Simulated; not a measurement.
```xyz
2
Lattice="2.840 0.000 0.000 0.000 2.840 0.000 0.000 0.000 2.840" Properties=species:S:1:pos:R:3 pbc="T T T" subject="Lattice dynamics of GaCo (Pm-3m)" method="DFT PBEsol, scalar-relativistic, plane waves, PAW; PAW set soft_1" program="unnamed code" settings_of_one_run="cutoff 420 eV, 16×16×16 k-mesh, 4×4×4 q-mesh, Methfessel-Paxton occupations, smearing width 0.2 eV, PAW set soft 1" cost="2 runs, 8.5 min in all on 4 threads of Arm Neoverse V1, shared host (the runs of this entry)" notes="The program’s warnings: eigensolver not converged. Some magnetic starts kept moments in single points, but the one carried on lost them, and the others were not relaxed, so the runs shown are non-magnetic; if the real compound is magnetic, its cell and modes can differ much. With no gap, or one that is small against the smearing, the frequencies hang on the k mesh and the smearing, most of all near Kohn anomalies. The phonon runs are without spin polarisation, although Co often carries a moment. The PAW files were made for PBE and serve the other functionals too. A phonon run warned that its eigensolver left some bands unconverged in a pass. These are harmonic frequencies at zero temperature: anharmonic shifts, linewidths and thermal expansion are left out." space_group_within_0p01_a="Pm-3m" volume_per_atom="11.5 Å³" electronic_character="no gap on this mesh" highest_optical_mode_at_the_zone_centre_no_lo_to_term="243 cm⁻¹" lowest_optical_zone_centre_mode="243 cm⁻¹" lowest_mode_on_the_q_mesh_acoustic_modes_at_gamma_apart="97.0 cm⁻¹" highest_frequency_on_the_path_or_at_a_solved_wavevector="290 cm⁻¹" zero_point_energy_per_atom="36.0 meV" heat_capacity_at_300_k="23.1 J/(mol atoms K)" vibrational_entropy_at_300_k="28.9 J/(mol atoms K)" debye_temperature_second_moment="374 K" imaginary_modes_on_the_4x4x4_q_mesh="none"
Ga    1.420    1.420    1.420
Co    0.000    0.000    0.000
```

[Logs are printed without paths, hosts, clocks, repeated set-up lines and the standing remarks that a program may print on its own settings, such as how far it seeks lower states.]

[Hosts, paths, dates, database ids (printed as entryN), source tags and the programs' standing remarks are cut or masked in the printed files.]
